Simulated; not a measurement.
## Li9S3N (Pm-3m):H_i (+1), local modes and isotope shifts

Aim: the vibrational modes that H_i brings to Li9S3N (Pm-3m) at charge +1. Model: a cell of 78 host atoms with 1 H put in, relaxed beforehand.

Calculated with an electronic-structure code; plane-wave PAW DFT, LDA; finite-displacement force constants among the atoms nearest to a defect, the others at rest.

### Step 1. The starting structure

The cell holds 79 atoms: 54 Li, 18 S, 6 N and 1 H. Cell: a = 12.001 Å, b = 7.590 Å, c = 10.734 Å, α = 90.0°, β = 90.0°, γ = 108.4°. It derives from Li9S3N (space group Pm-3m). Nearest the centre at fractional (0.563, 0.782, 0.441): Li26 at 1.09 Å, S69 at 1.33 Å, H79 at 2.05 Å, Li44 at 2.14 Å, Li3 at 2.50 Å, Li21 at 2.50 Å, Li24 at 2.53 Å, N77 at 2.67 Å. The cell carries charge +1.

The cell's shortest repeat is 7.6 Å.

### Step 2. Vibrational modes, charge +1

Forces under small displacements give the force constants. A mode that lives on the defect needs only the atoms around it, at up to six displacements each.

The 6 atoms nearest to the defect's light atom are displaced in turn, the others stay at rest.

The input, phon.qp1/input.yaml:

```yaml
crystal:
  lattice:
    - [10.73428144, 5.36714072, 0.0]
    - [-5.36714072, 5.36714072, 0.0]
    - [0.0, 0.0, 10.73428144]
  atoms:
    - { symbol: Li, position: [0.00063714336, 0.21853159306, 0.39209387335] }
    - { symbol: Li, position: [0.33744648221, 0.89245980478, 0.38793975413] }
    - { symbol: Li, position: [0.66901418774, 0.55453365622, 0.39193884024] }
    - { symbol: Li, position: [0.14534984203, 0.07280212086, 0.10796517902] }
    - { symbol: Li, position: [0.48027765882, 0.74101189609, 0.10771830349] }
    - { symbol: Li, position: [0.8117791086, 0.40805026463, 0.10827166135] }
    - { symbol: Li, position: [0.18680589991, 0.59097154221, 0.3847544874] }
    - { symbol: Li, position: [0.52484091924, 0.26530381974, 0.38971737314] }
    - { symbol: Li, position: [0.85814875322, 0.92983640448, 0.39020336611] }
    - { symbol: Li, position: [0.00232501651, 0.78282125249, 0.10645049951] }
    - { symbol: Li, position: [0.33472860675, 0.45072251121, 0.10573553812] }
    - { symbol: Li, position: [0.66857212261, 0.11946758459, 0.10586853884] }
    - { symbol: Li, position: [0.00145821495, 0.2193338836, 0.10571992906] }
    - { symbol: Li, position: [0.33499000356, 0.88373969233, 0.10535220793] }
    - { symbol: Li, position: [0.66868472596, 0.55425676997, 0.10629928729] }
    - { symbol: Li, position: [0.19028869733, 0.59561706337, 0.10795866986] }
    - { symbol: Li, position: [0.5246282906, 0.26561494237, 0.10743518227] }
    - { symbol: Li, position: [0.86024873138, 0.93029788135, 0.10772561547] }
    - { symbol: Li, position: [-0.00207101159, 0.4980665795, 0.24673770402] }
    - { symbol: Li, position: [0.33523848383, 0.16070433169, 0.24124115452] }
    - { symbol: Li, position: [0.67961422809, 0.84243861196, 0.24328356273] }
    - { symbol: Li, position: [0.00113739085, 0.78291037375, 0.39202019092] }
    - { symbol: Li, position: [0.32843421283, 0.43107714238, 0.37916700422] }
    - { symbol: Li, position: [0.66926611305, 0.11983065481, 0.39174556109] }
    - { symbol: Li, position: [0.14443308578, 0.07201187963, 0.38932975998] }
    - { symbol: Li, position: [0.49133692892, 0.75553029172, 0.37409844215] }
    - { symbol: Li, position: [0.81256702931, 0.40830933003, 0.38980858107] }
    - { symbol: S, position: [0.00140309441, 0.50159924722, -0.00077664503] }
    - { symbol: S, position: [0.33482772698, 0.1676811509, -0.00077904137] }
    - { symbol: S, position: [0.66947283295, 0.83671634929, -0.00078203391] }
    - { symbol: S, position: [0.16635666628, 0.33332527341, 0.24797162601] }
    - { symbol: S, position: [0.50120709668, 0.00582994262, 0.24800772914] }
    - { symbol: S, position: [0.83505294444, 0.66931024168, 0.24910785376] }
    - { symbol: S, position: [0.17061085596, 0.8345740145, 0.25110601319] }
    - { symbol: S, position: [0.50001114454, 0.50258392076, 0.2508528831] }
    - { symbol: S, position: [0.83476243867, 0.1683394486, 0.24868426968] }
    - { symbol: "N", position: [0.00293665958, 0.00117048602, -0.00078410985] }
    - { symbol: "N", position: [0.33527730223, 0.66777700047, -0.00077724668] }
    - { symbol: "N", position: [0.6677213514, 0.33681435884, -0.00078525434] }
    - { symbol: Li, position: [0.00146922886, 0.21934215404, 0.89272127992] }
    - { symbol: Li, position: [0.33498794949, 0.88374722579, 0.89309008777] }
    - { symbol: Li, position: [0.66869151416, 0.55425187762, 0.89212680966] }
    - { symbol: Li, position: [0.14442443506, 0.07200966454, 0.60911796921] }
    - { symbol: Li, position: [0.49131661242, 0.75552420453, 0.62431426137] }
    - { symbol: Li, position: [0.81256510449, 0.40830875242, 0.60864028204] }
    - { symbol: Li, position: [0.19028972213, 0.59561611568, 0.89047945687] }
    - { symbol: Li, position: [0.52462061577, 0.26561108606, 0.89099121437] }
    - { symbol: Li, position: [0.86025192823, 0.93030573883, 0.89070193506] }
    - { symbol: Li, position: [0.00113596966, 0.78290340404, 0.60640732406] }
    - { symbol: Li, position: [0.32845072622, 0.43110266924, 0.61928670583] }
    - { symbol: Li, position: [0.66927679549, 0.11981895069, 0.60668244963] }
    - { symbol: Li, position: [0.00063184805, 0.21853302716, 0.60633750844] }
    - { symbol: Li, position: [0.33744121838, 0.8924454491, 0.61050646146] }
    - { symbol: Li, position: [0.66902778253, 0.55455569663, 0.60648959553] }
    - { symbol: Li, position: [0.18679823006, 0.59094626455, 0.61366250341] }
    - { symbol: Li, position: [0.52485561885, 0.26531594081, 0.60874499495] }
    - { symbol: Li, position: [0.85814723243, 0.92983288344, 0.60824998398] }
    - { symbol: Li, position: [-0.00207569391, 0.49806980687, 0.75170128741] }
    - { symbol: Li, position: [0.33521030627, 0.16068765271, 0.75718523906] }
    - { symbol: Li, position: [0.67958548863, 0.8424129461, 0.7551651012] }
    - { symbol: Li, position: [0.00232421037, 0.78281611792, 0.89199399757] }
    - { symbol: Li, position: [0.33473081421, 0.45071907491, 0.89271399737] }
    - { symbol: Li, position: [0.66857916678, 0.11948071846, 0.89255380674] }
    - { symbol: Li, position: [0.14534641082, 0.07278589486, 0.89046613253] }
    - { symbol: Li, position: [0.48027414473, 0.74102291119, 0.89072360636] }
    - { symbol: Li, position: [0.81178682855, 0.40805496944, 0.89017695696] }
    - { symbol: S, position: [0.00405748972, 0.50248452158, 0.49921906924] }
    - { symbol: S, position: [0.33414031566, 0.1677306205, 0.49923533623] }
    - { symbol: S, position: [0.66603569219, 0.83568019444, 0.49920782534] }
    - { symbol: S, position: [0.16636395527, 0.33332084337, 0.750467955] }
    - { symbol: S, position: [0.50121063414, 0.00582103225, 0.75042358183] }
    - { symbol: S, position: [0.83506057557, 0.66931011585, 0.74933010674] }
    - { symbol: S, position: [0.17060247957, 0.83455450529, 0.74733016931] }
    - { symbol: S, position: [0.50002411972, 0.50261368906, 0.74758352641] }
    - { symbol: S, position: [0.83476692409, 0.16834236446, 0.74975308298] }
    - { symbol: "N", position: [0.00112212864, 0.00098038988, 0.4992221545] }
    - { symbol: "N", position: [0.33558173693, 0.66696896017, 0.49921741492] }
    - { symbol: "N", position: [0.66879009718, 0.33674313554, 0.49922199533] }
    - { symbol: H, position: [0.40324103367, 0.60883260052, 0.49918701027] }
  host:
    repeats: [1, 1, 2]
    atoms:
      - { symbol: Li, position: [0.0, 0.21708368, 0.78291632] }
      - { symbol: Li, position: [0.33333333, 0.88375035, 0.78291632] }
      # ... 37 more atoms of the perfect host
total_charge: 1
basis:
  ecutwfc: 420
  xc_grid: 2
hamiltonian:
  xc: lda
kpoints:
  mp_grid: { grid: [1, 1, 1] }
scf:
  occupations: { method: fermi_dirac, width: 0.01 }
  max_iter: 60
output: {}
checkpoint:
  read: "../qp1.relax_smeared.run"
  write: "../phon.qp1.run"
  compress: false
  write_wavefunctions: false
  write_every: 100000
phonons:
  supercell: [1, 1, 1]
  displaced_sites: [22, 25, 43, 49, 76, 78]
```

Run with:

```bash
$ dft run input.yaml --threads 4 --pin off --max-ram 7536MiB --backend cpu --events-out ev --progress --plain --runs-dir out
```

Numbers of over 12 decimals in the logs are rounded to 6 here.

What it wrote:

```text
[... repeated set-up lines and file paths are left out, and long positions are rounded to six places ...]
Engine: dft, x86_64-unknown-linux-gnu
Pseudopotentials: kind: paw
Pseudopotential: Li, paw, valence charge 3, recommended cutoff 420 eV (normal), Li.paw
Pseudopotential: S, paw, valence charge 6, recommended cutoff 420 eV (normal), S.paw
Pseudopotential: N, paw, valence charge 5, recommended cutoff 420 eV (normal), N.paw
Pseudopotential: H, paw, valence charge 1, recommended cutoff 420 eV (normal), H.paw
Functional definition: SPW92
  exchange = slater_x
  correlation = pw_c
Crystal: 79 atoms, lattice volume = 927.642 Å³
Basis set: ecut = 420 eV, 18037 PW (Γ), exchange–correlation on 162×108×144 points (8 copies of the dense FFT grid, shifted against one another)
Bands: 229, of which v1, the nominal top of the filled ones, is band 150 counted from 1 (149 counted from 0)
Symmetry: 1 space group operations
k-points: 1
Non-local potential: Li, projectors of the file, l = 0: 3, l = 1: 2, l = 2: 1
Non-local potential: S, projectors of the file, l = 0: 2, l = 1: 2, l = 2: 2
Non-local potential: N, projectors of the file, l = 0: 2, l = 1: 2, l = 2: 1
Non-local potential: H, projectors of the file, l = 0: 2, l = 1: 1
PAW form: soft (Blöchl's): semilocal exchange-correlation on the pseudo side does not see the compensation charge
PAW frozen core: S, regenerated for the run's functional, and the local potential with it (the file was generated under x = pbe(κ = 0.804, μ = 0.219515), c = pbe(β = 0.066725))
PAW frozen core: N, regenerated for the run's functional, and the local potential with it (the file was generated under x = pbe(κ = 0.804, μ = 0.219515), c = pbe(β = 0.066725))
PAW one-centre angular grid: Li, 110 points (default); XC on 64 Gauss nodes
PAW one-centre angular grid: S, 110 points (default); XC on 64 Gauss nodes
PAW one-centre angular grid: N, 110 points (default); XC on 64 Gauss nodes
PAW one-centre angular grid: H, 110 points (default); XC on 64 Gauss nodes
Initial density: read from a saved state, or passed on in memory by an earlier SCF of this step, an earlier step, the calling program or the single point that the run made first
Stability of the state it starts from, as read at its close in the unpolarized treatment: not read negative (Ritz values of 1 − χ₀K, real part plus size of imaginary part, from 1.1 to 1.3, by its mixing steps under no symmetry)
Initial wavefunctions: those read from a saved state, or passed on in memory by an earlier step or the calling program
Functional: x = slater, c = lda
iter 1 solved again at ethr=1.00e-12 eV; its pass at ethr=3.10e-3 eV (dr2=6.18e-10 eV) is discarded
SCF iter   1: F=—  HF=-28890.103594 eV  |F-HF|=—  |Δ(HF+E_count)|=         —  Δρ=2.23e-7  dr2=6.28e-10  ethr=1.00e-12  ⟨swp⟩=2.0  Hψ=734  notcnv=0
preconditioner: auto → Resta (q_TF=auto, 2.260 Å⁻¹)  ε∞=3.6  [insulator: Δε(μ)=2.214 eV  Ē_g=10.505 eV  σ=0.010 eV  W_gap=1.00  n_scr=176 (ndim 8)  ℏωp=16.9 eV  f_vac=0.000  D(μ)=0.00/eV (n_scr^D=0)  ε∞_Penn≈3.6]
SCF iter   2: F=—  HF=-28890.103594 eV  |F-HF|=—  |Δ(HF+E_count)|=  2.91e-11  Δρ=1.22e-7  dr2=2.38e-10  ethr=1.00e-12  ⟨swp⟩=1.0  Hψ=229  notcnv=0
SCF iter   3: F=-28890.103594 eV  HF=-28890.103594 eV  |F-HF|=1.46e-11  |Δ(HF+E_count)|=  2.18e-11  Δρ=2.42e-8  dr2=1.58e-11  ethr=1.00e-12  ⟨swp⟩=3.0  Hψ=663  notcnv=0
SCF 1 converged in 3 iterations: F = -28890.103594 eV  dr2 = 1.58e-11
[...]
SCF 2 converged in 7 iterations: F = -28890.103583 eV  dr2 = 1.23e-12
[...]
SCF 3 converged in 7 iterations: F = -28890.103579 eV  dr2 = 1.63e-16
[...]
SCF 4 converged in 7 iterations: F = -28890.103580 eV  dr2 = 1.05e-12
[...]
SCF 5 converged in 7 iterations: F = -28890.103581 eV  dr2 = 7.34e-17
[...]
SCF 6 converged in 7 iterations: F = -28890.103578 eV  dr2 = 1.20e-12
[...]
SCF 7 converged in 7 iterations: F = -28890.103584 eV  dr2 = 1.16e-16
[...]
SCF 8 converged in 7 iterations: F = -28890.103583 eV  dr2 = 1.28e-12
[...]
SCF 9 converged in 7 iterations: F = -28890.103579 eV  dr2 = 1.57e-16
[...]
SCF 10 converged in 7 iterations: F = -28890.103581 eV  dr2 = 1.09e-12
[...]
SCF 11 converged in 7 iterations: F = -28890.103580 eV  dr2 = 1.16e-16
[...]
SCF 12 converged in 7 iterations: F = -28890.103583 eV  dr2 = 1.28e-12
[...]
SCF 13 converged in 7 iterations: F = -28890.103579 eV  dr2 = 9.20e-17
[...]
SCF 14 converged in 8 iterations: F = -28890.103460 eV  dr2 = 6.26e-13
[...]
SCF 33 converged in 7 iterations: F = -28890.103584 eV  dr2 = 1.55e-16
[...]
SCF 34 converged in 7 iterations: F = -28890.103580 eV  dr2 = 1.17e-12
[...]
SCF 35 converged in 7 iterations: F = -28890.103580 eV  dr2 = 2.69e-17
[...]
SCF 36 converged in 7 iterations: F = -28890.103586 eV  dr2 = 1.09e-12
[...]
SCF 37 converged in 7 iterations: F = -28890.103576 eV  dr2 = 7.10e-17
SCF converged after 3 iterations
Free energy (F): -28890.103594 eV
Harris-Foulkes:  -28890.103594 eV  (|F-HF|=1.46e-11)
Internal energy: -28890.103594 eV  (E = F + TS)
E sigma→0 (E₀):  -28890.103594 eV
Fermi energy:    5.096379 eV
--- Per-component energies (eV) ---
  E_band       = -4360.985627
  E_kinetic    = 3995.989182
  E_local      = -9371.237104  (includes V_loc(G=0)·N_el)
  E_nonlocal   = -969.471937
  E_hartree    = 2840.222566
  E_xc         = -2718.845473
  E_vxc        = -2856.131814  (∫ρ·V_xc dr)
  E_paw        = -11949.448678  (= ΣΔE_a)
  E_vpaw       = -840.579531  (= ΣTr[D̂ρ^β])
  E_aug_tail   = 0.000451  (compensation charges beyond the density's cutoff)
  E_ewald      = -10720.550421
  E_core_change = 3.237820  (= ΣΔE_core)
  E_smearing   = -0.000000  (= −TS)
  E_closure    = 0.000000  (closes the sum)
  E_deformation_potential = 14.775698  (in the stress; not in F)
  Σ components = -28890.103594   (vs F -28890.103594, Δ=0.00e0)
--- Forces (eV/Å), atoms counted from 1 ---
  atom   1  Li    -0.00021563     0.00020011    -0.00041585
  atom   2  Li    -0.00094393     0.00006169    -0.00103835
  atom   3  Li     0.00042395    -0.00024677    -0.00072924
  [... 17 atoms left out ...]
  atom  21  Li    -0.00061230     0.00002978    -0.00023763
  [... 2 atoms left out ...]
  atom  24  Li     0.00009634     0.00105054    -0.00080727
  [... 1 atom left out ...]
  atom  26  Li    -0.00118572     0.00014766     0.00203114
  [... 5 atoms left out ...]
  atom  32  S      0.00170025     0.00003743    -0.00121825
  [... 2 atoms left out ...]
  atom  35  S      0.00059218     0.00088786    -0.00094345
  [... 8 atoms left out ...]
  atom  44  Li    -0.00066410     0.00040552    -0.00212348
  [... 24 atoms left out ...]
  atom  69  S      0.00135551     0.00181495     0.00022899
  [... 7 atoms left out ...]
  atom  77  N     -0.00218026    -0.00079457     0.00001584
  [... 1 atom left out ...]
  atom  79  H      0.00383148    -0.00226599     0.00047873
  max |Σ_I F_I| component: 6.16e-7 eV/Å
--- Band table (eV) ---
  k-point 0: bands = ["-40.8635", "-40.8634", "-40.8539", "-40.8538", [... 221 left out ...] "12.2886", "12.2937", "12.3253", "12.3335"]
--- Phonons: 36 displaced members + reference (amplitude 0.0025 Å, Σ member SCF iterations 256) ---
  symmetry images taken by strict's conditions (phonons.symmetry_images: auto; settled by no image being taken that strict refuses)
  force constants formed among 6 of 79 sites (Li 22, Li 25, Li 43, Li 49, N 76, H 78); the other 73 at rest. The modes move the named sites alone.
  the frequencies, the zero-point energy and the sums are of the block with the acoustic sum rule laid on its rows. Row sums over every site: 6.2e-5 eV/Å² at the most
  transpose residual: 9.4e-5 eV/Å²
  largest component of a force at the reference: 3.8e-3 eV/Å on a named site, 1.8e-3 eV/Å on a site at rest
  frequencies among the named sites at Γ of the cell (cm⁻¹): 267.94 276.18 281.11 318.01 318.72 328.99 357.43 365.89 374.52 410.71 416.02 422.83 433.33 436.91 513.60 924.38 937.92 3204.76
  unstable modes among the named sites: 0
  frequencies as built, with no sum rule (cm⁻¹): 267.94 276.18 281.11 318.01 318.72 328.99 357.43 365.89 374.52 410.71 416.02 422.84 433.33 436.91 513.60 924.38 937.92 3204.76
  zero-point energy: 0.656450 eV/cell   skipped modes (ω ≤ 0): 0
  not written: the harmonic force-constant file, the file of eigenvectors (these modes' are written with the force constants), the density of states and the dispersion, which are of every site
```

Wall time 62 s (4 threads of Intel Xeon 6975P-C (Granite Rapids), shared host); peak memory 1 GiB.

Reading the cycles: dr2 is the Hartree energy of the density residual (eV), the measure of convergence; HF is the Harris–Foulkes estimate of the energy, which meets the free energy F at convergence.

Frequencies (cm⁻¹): 268, 276, 281, 318, 319, 329, 357, 366, 375, 411, 416, 423, 433, 437, 514, 924, 938, 3205.

The highest modes, neighbours within 0.3 cm⁻¹ together, with the atoms that hold the largest share of the mass-weighted motion:

```csv
mode (cm⁻¹),modes,mostly on,share
3205,1,H79,0.93
938,1,H79,0.88
924,1,H79,0.87
514,1,4 Li atoms,0.99
437,1,4 Li atoms,0.94
433,1,4 Li atoms,0.97
423,1,4 Li atoms,0.94
416,1,4 Li atoms,0.94
411,1,4 Li atoms,0.95
375,1,4 Li atoms,0.77
366,1,4 Li atoms,0.74
357,1,4 Li atoms,0.93
```

Displacements in the mode at 3205 cm⁻¹, the longest set to 1:

```csv
atom,x,y,z
H79,1.00,0.05,0.00
N77,-0.07,0.00,0.00
```

The same force constants with one atom's mass changed (harmonic; one of equivalent atoms and modes; a selection: the three modes with most weight on each atom were tried, and rows pass where the shift fits the atom's share). 0.113 u is the muon, whose zero-point motion makes the harmonic value poor.

```csv
atom,mass (u),new mass (u),mode (cm⁻¹),with the new mass (cm⁻¹),old over new
H79,1.008,0.113,3205,9265,0.346
H79,1.008,2.014,3205,2343,1.368
H79,1.008,2.014,938,706,1.329
H79,1.008,2.014,924,699,1.322
H79,1.008,3.016,3205,1976,1.622
H79,1.008,3.016,938,616,1.522
H79,1.008,3.016,924,613,1.507
Li26,6.940,6.015,319,324,0.983
N77,14.007,15.000,281,275,1.023
N77,14.007,15.000,268,262,1.023
```

### Step 3. Results

| Property | Result |
| --- | --- |
| atoms displaced | 6 |
| highest modes | 3205, 938, 924, 514 cm⁻¹ |
| highest mode lies on | H79, share 0.93 |

**Reading.** The highest mode among the displaced atoms lies at 3205 cm⁻¹, with a share of 0.93 on H79. More than 3 % above the host's highest zone-centre mode (604 cm⁻¹, from a linear-response run of the host's unit cell, which may be at another functional or a lower cutoff, so it is good to some per cent) lie 3205 cm⁻¹ (H79), 938 cm⁻¹ (H79), 924 cm⁻¹ (H79). A mode above the host's spectrum can't spread into the crystal, and holding atoms can only lower the highest mode, so that one is local unless the host has higher modes off the zone centre. In the relaxed cell the nearest neighbours of H79 are N77 at 1.04 Å, Li26 at 1.85 Å and Li44 at 1.85 Å. Deuterium moves the 3205 cm⁻¹ mode to 2343 cm⁻¹, a ratio of 1.368 against √2 = 1.414 for a hydrogen on a fixed wall. These values are harmonic: anharmonicity lowers a free stretch of hydrogen by some per cent, and for hydrogen in a short hydrogen bond or a bridge it is much larger. Limits: harmonic modes at zero temperature, the far atoms held, one cell of 79 atoms sampled at the zone centre, and LDA's own bond lengths, which move frequencies by a few per cent.

[Logs are printed without paths, hosts, clocks, repeated set-up lines and the standing remarks that a program may print on its own settings, such as how far it seeks lower states.]

[Hosts, paths, dates, database ids (printed as entryN), source tags and the programs' standing remarks are cut or masked in the printed files.]

[For some hosts the program warned that the k-mesh of the response run may be too coarse for force constants and the static dielectric constant; such warnings are not shown here.]
